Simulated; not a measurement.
# MgS under biaxial strain, [111] free

How do the gap, the valleys and the masses of MgS change in a film strained to its substrate, grown along [111]? The cell was relaxed beforehand at this level; its volume lies 0.1 % under that of the starting entry.

Calculated with an electronic-structure code; DFT r2SCAN, scalar-relativistic, plane waves, PAW; PAW set soft_1.

**1. The structure**

Symmetry: F-43m, No. 216, cubic system. The conventional cell has a = 5.665 Å, b = 5.665 Å, c = 5.665 Å, α = 90.00°, β = 90.00°, γ = 90.00°. Nearest to Mg lie 4 S at 2.45 Å. S has 4 Mg at 2.45 Å nearest. Farther neighbours and most contacts between anions are not listed.

**2. Tight relaxation**

The runs that follow take small differences, which need a base closer to rest than an ordinary relaxation gives.

Contents of input.yaml:

```yaml
crystal:
  lattice:
    - [0.0, 2.8323164918, 2.8323164918]
    - [2.8323164918, 0.0, 2.8323164918]
    - [2.8323164918, 2.8323164918, 0.0]
  atoms:
    - { symbol: Mg, position: [0.0, 0.0, 0.0] }
    - { symbol: S, position: [0.25, 0.25, 0.25] }
kpoints:
  mp_grid: { grid: [6, 6, 6] }
hamiltonian:
  xc: r2scan
  pseudopotentials: { kind: paw, paw: { folder: soft_1 } }
scf:
  occupations: { method: fixed }
output:
  forces: true
  stress: true
  eigenvalues: true
relax:
  adjacent_minimum: "off"
  f_tol: 0.001
  max_steps: 60
  cell: { stress_tol: 0.01 }
```

Started as:

```console
$ dft run input.yaml --threads 4 --pin off --max-ram 9216MiB --backend cpu --events-out ev --progress --plain --runs-dir out
```

Numbers of over 12 decimals in the logs are rounded to 6 here.

Output:

```text
Engine: dft, x86_64-unknown-linux-gnu
Pseudopotentials: kind: paw
Pseudopotential: Mg, paw, valence charge 10, recommended cutoff 500 eV (meta_gga), soft_1/Mg.paw
Pseudopotential: S, paw, valence charge 6, recommended cutoff 500 eV (meta_gga), soft_1/S.paw
Functional definition: r2SCAN
  parameter k0 = 0.174
  parameter k1 = 0.065
  parameter a1 = 4.9479
[...]
--- Relaxed structure (2 steps of the walk, 2 accepted, 1 SCFs on fresh bases) ---
  F+E_penalty+E_count = -2835.50688753 eV   max|allowed force component| = 7.459e-17 eV/Å   (the final SCF, on the basis selected at the relaxed cell)
  cell:  # Å, volume = 45.4308 Å³
    - [0, 2.832089, 2.832089]
    - [2.832089, 0, 2.832089]
    - [2.832089, 2.832089, 0]
  atoms:
    - { symbol: Mg, position: [0, 0, 0] }
    - { symbol: S, position: [0.25, 0.25, 0.25] }
[key lines of the parts left out:]
SCF converged after 4 iterations
Free energy (F): -2835.506888 eV
Fermi energy:    2.808754 eV
P = ⅓ Tr σ = -0.0058 GPa (-0.058 kbar)
```

Elapsed: 1.8 s, on 4 threads of Intel Xeon Platinum 8559C (Emerald Rapids), shared host; peak memory 0.46 GiB.

Little changed from the start: no atom moved by 0.005 Å and no cell edge by 0.1 %.

This step gave:

| Property | Result |
| --- | --- |
| free energy | -2835.5069 eV |
| pressure | -0.005755 GPa |
| energy per atom | -1417.7534 eV |
| volume per atom | 22.72 Å³/atom |
| VBM k | 0, 0, 0 |
| CBM k | 0, 0, 0 |
| gap on the ground-state mesh | 4.140 eV |
| direct gap on the ground-state mesh | 4.140 eV |

**3. Cell, strain +0 %**

A single point: the atoms stay put, and the electrons are solved self-consistently.

The unstrained member of the series.

input.yaml, the sections that differ from step 2:

```yaml
crystal:
  lattice:
    - [0.0, 2.8320888949, 2.8320888949]
    - [2.8320888949, 0.0, 2.8320888949]
    - [2.8320888949, 2.8320888949, 0.0]
  atoms:
    - { symbol: Mg, position: [0.0, 0.0, 0.0] }
    - { symbol: S, position: [0.25, 0.25, 0.25] }
scf:
  occupations: { method: gaussian, width: 0.02 }
# kpoints, hamiltonian, output: as in step 2
# relax: removed
```

Output:

```text
[...]
Crystal: 2 atoms, lattice volume = 45.431 Å³
Basis set: ecut = 500 eV, 1139 PW (Γ), exchange–correlation on 120×120×120 points (64 copies of the dense FFT grid, shifted against one another)
Bands: 12, of which v1, the nominal top of the filled ones, is band 8 counted from 1 (7 counted from 0)
Symmetry: 24 space group operations
[...]
--- Band table (eV; the first three rows and the last of 16) ---
  k-point 0: bands = [... 4 lower, -8.9246, 2.8088, 2.8088, 2.8088, 6.9489, 11.3839, 11.3839, 11.3839]
  k-point 1: bands = [... 4 lower, -8.7685, 1.7690, 2.7191, 2.7191, 7.9308, 11.1528, 11.6398, 11.6398]
  k-point 2: bands = [... 4 lower, -8.4208, 0.2944, 2.5553, 2.5553, 8.6311, 11.3082, 11.3082, 11.6484]
  k-point 15: bands = [... 4 lower, -7.9903, 0.3156, 1.2420, 1.5484, 8.2347, 10.2922, 12.9002, 12.9530]
[key lines of the parts left out:]
SCF converged after 7 iterations
Free energy (F): -2835.506888 eV
Fermi energy:    4.878884 eV
P = ⅓ Tr σ = -0.0057 GPa (-0.057 kbar)
```

It took 0.59 s on 4 threads; peak memory 0.46 GiB; 1.7 s of CPU time.

The pressure is -0.01 GPa.

The run ends at a pressure of -0.01 GPa.

**4. Band edges, strain +0 %**

The curvature is taken from levels at small steps around each extremum, in 13 directions and at two step lengths.

input.yaml, the sections that differ from step 3:

```yaml
scf:
  occupations: { method: gaussian, width: 0.01 }
  n_extra_bands: 8
output:
  eigenvalues: true
  eigenstates:
    kpoints:
      - [0.0, 0.0, 0.0]
      - [0.0, 0.003605928, 0.003605928]
      - [0.003605928, 0.0, 0.003605928]
      - [0.003605928, 0.003605928, 0.0]
      - [0.002549776, 0.002549776, 0.005099552]
      - [-0.002549776, 0.002549776, 0.0]
      - [0.002549776, 0.005099552, 0.002549776]
      - [-0.002549776, 0.0, 0.002549776]
      [... 151 more points cut here ...]
checkpoint:
  read: start.run
  write: ck
  compress: false
  write_wavefunctions: false
  write_every: 100000
# crystal, kpoints, hamiltonian: as in step 3
```

Output:

```text
[...]
Crystal: 2 atoms, lattice volume = 45.431 Å³
Basis set: ecut = 500 eV, 1139 PW (Γ), exchange–correlation on 120×120×120 points (64 copies of the dense FFT grid, shifted against one another)
Bands: 16, of which v1, the nominal top of the filled ones, is band 8 counted from 1 (7 counted from 0)
Symmetry: 24 space group operations
[...]
k-points: 16 of 216 (time reversal used)
[...]
--- Band table (eV; the first three rows and the last of 16) ---
  k-point 0: bands = [... 4 lower, -8.9246, 2.8088, 2.8088, 2.8088, 6.9489, 11.3839, 11.3839, 11.3839, ... 4 higher]
  k-point 1: bands = [... 4 lower, -8.7685, 1.7690, 2.7191, 2.7191, 7.9308, 11.1528, 11.6398, 11.6398, ... 4 higher]
  k-point 2: bands = [... 4 lower, -8.4208, 0.2944, 2.5552, 2.5552, 8.6311, 11.3082, 11.3082, 11.6484, ... 4 higher]
  k-point 15: bands = [... 4 lower, -7.9904, 0.3156, 1.2420, 1.5483, 8.2347, 10.2922, 12.9002, 12.9530, ... 4 higher]
[key lines of the parts left out:]
SCF converged after 2 iterations
Free energy (F): -2835.506888 eV
Fermi energy:    4.878829 eV
```

The job ended after 1.9 s (4 threads; peak memory 0.46 GiB; 6.7 s of CPU time).

Principal masses from central differences at 0.008 and 0.03 1/Å; none where several bands meet, where no mass tensor could be fitted or where the gap at the point is too small for a parabola. Band extrema:

```tsv
band	point	k1	k2	k3	valleys in the zone	degeneracy	E - E_VBM (eV)	direct gap there (eV)	m1 (m_e)	m2 (m_e)	m3 (m_e)	DOS mass of one valley (m_e)	conductivity mass (m_e)	non-parabolicity (1/eV)
conduction	Γ	0	0	0	1	1	4.14	4.14	0.274	0.274	0.274	0.274	0.274	-
conduction	X	0	-0.5	-0.5	3	1	4.318	5.362	0.386	0.386	0.584	0.443	0.435	-
valence	Γ	0	0	0	1	3	0	4.14	-	-	-	-	-	-
```

The gap is 4.140 eV. Spin–orbit coupling, left out, would remix the top valence bands.

**5. Cell, strain -0.5 %**

The strain in the plane is imposed. The free axis is adjusted in a few runs until its stress vanishes, with the ions relaxed where symmetry leaves them free; the last run is shown.

The cell differs from the one that the last finished run ended in (α 60.0 → 59.6°, β 60.0 → 59.6°, γ 60.0 → 59.6°; other edges change by under 0.2 %).

input.yaml, the sections that differ from step 4:

```yaml
crystal:
  lattice:
    - [0.0163704951, 2.8342989455, 2.8342989455]
    - [2.8342989455, 0.0163704951, 2.8342989455]
    - [2.8342989455, 2.8342989455, 0.0163704951]
  atoms:
    - { symbol: Mg, position: [0.0, 0.0, 0.0] }
    - { symbol: S, position: [0.25, 0.25, 0.25] }
scf:
  occupations: { method: gaussian, width: 0.02 }
output:
  forces: true
  stress: true
  eigenvalues: true
relax:
  adjacent_minimum: "off"
  f_tol: 0.001
  max_steps: 60
# kpoints, hamiltonian: as in step 4
# checkpoint: removed
```

Output:

```text
[...]
k-point 31: bands = [... 4 lower, -8.1972, -0.3157, 2.5596, 2.5596, 8.7234, 11.1105, 11.1105, 12.1493]
--- Relaxed structure (4 steps of the walk, 4 accepted, 0 SCFs on fresh bases) ---
  F+E_penalty+E_count = -2835.50610501 eV   max|allowed force component| = 3.181e-4 eV/Å
  atoms:
    - { symbol: Mg, position: [0.000538107, 0.000538107, 0.000538107] }
    - { symbol: S, position: [0.249462, 0.249462, 0.249462] }
[key lines of the parts left out:]
SCF converged after 2 iterations
Free energy (F): -2835.506105 eV
Fermi energy:    4.956677 eV
P = ⅓ Tr σ = 0.3774 GPa (3.774 kbar)
```

Wall time 3.2 s (4 threads); peak memory 0.49 GiB; 11 s of CPU time.

The steps of the relaxation:

```tsv
step	energy less that of the first step (eV)	largest force component (eV/Å)
1	0.0000	0.0353
2	-0.0002	0.0180
3	-0.0003	0.0003
4	-0.0003	0.0003
```

The run keeps the 6 symmetry operations that it works with, so distortions that break them were not tested.

Final coordinates:

```cif
data_structure
_symmetry_space_group_name_H-M 'P 1'
_symmetry_Int_Tables_number 1
_cell_length_a 4.0083
_cell_length_b 4.0083
_cell_length_c 4.0083
_cell_angle_alpha 59.618
_cell_angle_beta 59.618
_cell_angle_gamma 59.618
_cell_volume 45.14
loop_
_atom_site_label
_atom_site_type_symbol
_atom_site_fract_x
_atom_site_fract_y
_atom_site_fract_z
_atom_site_occupancy
Mg1 Mg 0.00054 0.00054 0.00054 1
S2 S 0.24946 0.24946 0.24946 1
```

With a free strain of +0.37 %, built into this cell, the stress on the free axis is gone.

**6. Band edges, strain -0.5 %**

Contents of input.yaml:

```yaml
crystal:
  lattice:
    - [0.0163704951, 2.8342989455, 2.8342989455]
    - [2.8342989455, 0.0163704951, 2.8342989455]
    - [2.8342989455, 2.8342989455, 0.0163704951]
  atoms:
    - { symbol: Mg, position: [0.000538107, 0.000538107, 0.000538107] }
    - { symbol: S, position: [0.249461893, 0.249461893, 0.249461893] }
kpoints:
  mp_grid: { grid: [6, 6, 6] }
hamiltonian:
  xc: r2scan
  pseudopotentials: { kind: paw, paw: { folder: soft_1 } }
scf:
  occupations: { method: gaussian, width: 0.01 }
  n_extra_bands: 8
output:
  eigenvalues: true
  eigenstates:
    kpoints:
      - [0.0, 0.0, 0.0]
      - [2.0844e-05, 0.003608741, 0.003608741]
      - [0.003608741, 2.0844e-05, 0.003608741]
      - [0.003608741, 0.003608741, 2.0844e-05]
      - [0.002566504, 0.002566504, 0.005103531]
      - [-0.002537027, 0.002537027, 0.0]
      - [0.002566504, 0.005103531, 0.002566504]
      - [-0.002537027, 0.0, 0.002537027]
      [... 204 more points cut here ...]
checkpoint:
  read: start.run
  write: ck
  compress: false
  write_wavefunctions: false
  write_every: 100000
```

Output:

```text
[...]
Crystal: 2 atoms, lattice volume = 45.143 Å³
Basis set: ecut = 500 eV, 1145 PW (Γ), exchange–correlation on 120×120×120 points (64 copies of the dense FFT grid, shifted against one another)
Bands: 16, of which v1, the nominal top of the filled ones, is band 8 counted from 1 (7 counted from 0)
Symmetry: 6 space group operations
[...]
k-points: 32 of 216 (time reversal used)
[...]
--- Band table (eV; the first three rows and the last of 32) ---
  k-point 0: bands = [... 4 lower, -8.8935, 2.8261, 2.8793, 2.8793, 7.0340, 11.3757, 11.4921, 11.4921, ... 4 higher]
  k-point 1: bands = [... 4 lower, -8.7344, 1.8257, 2.7431, 2.7856, 8.0137, 11.2468, 11.6537, 11.7456, ... 4 higher]
  k-point 2: bands = [... 4 lower, -8.3796, 0.3376, 2.5808, 2.6145, 8.6988, 11.3261, 11.3899, 11.7471, ... 4 higher]
  k-point 31: bands = [... 4 lower, -8.1972, -0.3157, 2.5596, 2.5596, 8.7234, 11.1105, 11.1105, 12.1493, ... 4 higher]
[key lines of the parts left out:]
SCF converged after 2 iterations
Free energy (F): -2835.506105 eV
Fermi energy:    4.956658 eV
```

Wall time 2.6 s (4 threads); peak memory 0.48 GiB.

Principal masses from central differences at 0.008 and 0.03 1/Å; none where several bands meet, where no mass tensor could be fitted or where the gap at the point is too small for a parabola; further search points (duplicates, points on the flank of a listed extremum, points without a mass tensor) are left out. Band extrema:

```tsv
band	point	k1	k2	k3	valleys in the zone	degeneracy	E - E_VBM (eV)	direct gap there (eV)	m1 (m_e)	m2 (m_e)	m3 (m_e)	DOS mass of one valley (m_e)	conductivity mass (m_e)	non-parabolicity (1/eV)
conduction	Γ	0	0	0	1	1	4.155	4.155	0.27	0.277	0.277	0.275	0.275	-
conduction	X	0	0.5	0.5	3	1	4.295	5.339	0.377	0.394	0.583	0.443	0.435	-
valence	Γ	0	0	0	1	2	0	4.155	-	-	-	-	-	-
```

The gap is 4.155 eV, +15 meV against the first member of the series.

**7. Cell, strain +0.5 %**

The cell differs from the one that the last finished run ended in (α 59.6 → 60.4°, β 59.6 → 60.4°, γ 59.6 → 60.4°; other edges change by under 0.2 %).

input.yaml, the sections that differ from step 6:

```yaml
crystal:
  lattice:
    - [-0.0163704951, 2.8298788443, 2.8298788443]
    - [2.8298788443, -0.0163704951, 2.8298788443]
    - [2.8298788443, 2.8298788443, -0.0163704951]
  atoms:
    - { symbol: Mg, position: [0.0, 0.0, 0.0] }
    - { symbol: S, position: [0.25, 0.25, 0.25] }
scf:
  occupations: { method: gaussian, width: 0.02 }
output:
  forces: true
  stress: true
  eigenvalues: true
relax:
  adjacent_minimum: "off"
  f_tol: 0.001
  max_steps: 60
# kpoints, hamiltonian: as in step 6
# checkpoint: removed
```

Output:

```text
[...]
Crystal: 2 atoms, lattice volume = 45.718 Å³
Basis set: ecut = 500 eV, 1181 PW (Γ), exchange–correlation on 120×120×120 points (64 copies of the dense FFT grid, shifted against one another)
Bands: 12, of which v1, the nominal top of the filled ones, is band 8 counted from 1 (7 counted from 0)
Symmetry: 6 space group operations
[...]
k-point 31: bands = [... 4 lower, -8.2500, -0.3437, 2.4026, 2.4026, 8.4932, 10.8905, 10.8905, 11.9915]
--- Relaxed structure (4 steps of the walk, 4 accepted, 0 SCFs on fresh bases) ---
  F+E_penalty+E_count = -2835.50609034 eV   max|allowed force component| = 3.139e-4 eV/Å
  atoms:
    - { symbol: Mg, position: [-0.000534251, -0.000534251, -0.000534251] }
    - { symbol: S, position: [0.250534, 0.250534, 0.250534] }
[key lines of the parts left out:]
SCF converged after 2 iterations
Free energy (F): -2835.506090 eV
Fermi energy:    4.827175 eV
P = ⅓ Tr σ = -0.3799 GPa (-3.799 kbar)
```

It took 3.1 s on 4 threads; peak memory 0.51 GiB; 11 s of CPU time.

Relaxation path:

```tsv
step	energy less that of the first step (eV)	largest force component (eV/Å)
1	0.0000	0.0350
2	-0.0002	0.0176
3	-0.0003	0.0003
4	-0.0003	0.0003
```

The run keeps the 6 symmetry operations that it works with, so distortions that break them were not tested.

The relaxed structure:

```
Mg S
1.0
    -0.01637    2.82988    2.82988
     2.82988   -0.01637    2.82988
     2.82988    2.82988   -0.01637
Mg S
1 1
Direct
  0.99947 0.99947 0.99947
  0.25053 0.25053 0.25053
```

With a free strain of -0.37 %, built into this cell, the stress on the free axis is gone.

**8. Band edges, strain +0.5 %**

Contents of input.yaml:

```yaml
crystal:
  lattice:
    - [-0.0163704951, 2.8298788443, 2.8298788443]
    - [2.8298788443, -0.0163704951, 2.8298788443]
    - [2.8298788443, 2.8298788443, -0.0163704951]
  atoms:
    - { symbol: Mg, position: [-0.0005342511, -0.0005342511, -0.0005342511] }
    - { symbol: S, position: [0.2505342511, 0.2505342511, 0.2505342511] }
kpoints:
  mp_grid: { grid: [6, 6, 6] }
hamiltonian:
  xc: r2scan
  pseudopotentials: { kind: paw, paw: { folder: soft_1 } }
scf:
  occupations: { method: gaussian, width: 0.01 }
  n_extra_bands: 8
output:
  eigenvalues: true
  eigenstates:
    kpoints:
      - [0.0, 0.0, 0.0]
      - [-2.0844e-05, 0.003603114, 0.003603114]
      - [0.003603114, -2.0844e-05, 0.003603114]
      - [0.003603114, 0.003603114, -2.0844e-05]
      - [0.002533047, 0.002533047, 0.005095572]
      - [-0.002562525, 0.002562525, 0.0]
      - [0.002533047, 0.005095572, 0.002533047]
      - [-0.002562525, 0.0, 0.002562525]
      [... 151 more points cut here ...]
checkpoint:
  read: start.run
  write: ck
  compress: false
  write_wavefunctions: false
  write_every: 100000
```

Output:

```text
[...]
Crystal: 2 atoms, lattice volume = 45.718 Å³
Basis set: ecut = 500 eV, 1181 PW (Γ), exchange–correlation on 120×120×120 points (64 copies of the dense FFT grid, shifted against one another)
Bands: 16, of which v1, the nominal top of the filled ones, is band 8 counted from 1 (7 counted from 0)
Symmetry: 6 space group operations
[...]
k-points: 32 of 216 (time reversal used)
[...]
--- Band table (eV; the first three rows and the last of 32) ---
  k-point 0: bands = [... 4 lower, -8.9547, 2.7408, 2.7408, 2.7914, 6.8629, 11.2778, 11.2778, 11.3955, ... 4 higher]
  k-point 1: bands = [... 4 lower, -8.8015, 1.7140, 2.6551, 2.6956, 7.8464, 11.0610, 11.5359, 11.6298, ... 4 higher]
  k-point 2: bands = [... 4 lower, -8.4607, 0.2526, 2.4983, 2.5303, 8.5630, 11.2282, 11.2904, 11.5520, ... 4 higher]
  k-point 31: bands = [... 4 lower, -8.2500, -0.3436, 2.4026, 2.4026, 8.4932, 10.8905, 10.8905, 11.9915, ... 4 higher]
[key lines of the parts left out:]
SCF converged after 2 iterations
Free energy (F): -2835.506090 eV
Fermi energy:    4.827183 eV
```

It took 2 s on 4 threads; peak memory 0.47 GiB; 7.2 s of CPU time.

Principal masses from central differences at 0.008 and 0.03 1/Å; none where several bands meet, where no mass tensor could be fitted or where the gap at the point is too small for a parabola. Band extrema:

```tsv
band	point	k1	k2	k3	valleys in the zone	degeneracy	E - E_VBM (eV)	direct gap there (eV)	m1 (m_e)	m2 (m_e)	m3 (m_e)	DOS mass of one valley (m_e)	conductivity mass (m_e)	non-parabolicity (1/eV)
conduction	Γ	0	0	0	1	1	4.072	4.072	0.271	0.271	0.277	0.273	0.273	-
conduction	X	0	0.5	0.5	3	1	4.287	5.333	0.379	0.396	0.587	0.445	0.437	-
valence	Γ	0	0	0	1	1	0	4.072	0.28	4.27	4.27	1.72	0.741	-
```

The gap is 4.072 eV, -69 meV against the first member of the series.

[end of part 1 of 3]

[Launcher and loader lines and one remark on files are left out of these logs.]

[Logs are printed without paths, hosts, clocks, repeated set-up lines and the standing remarks that a program may print on its own settings, such as how far it seeks lower states.]

[Hosts, paths, dates, database ids (printed as entryN), source tags and the programs' standing remarks are cut or masked in the printed files.]
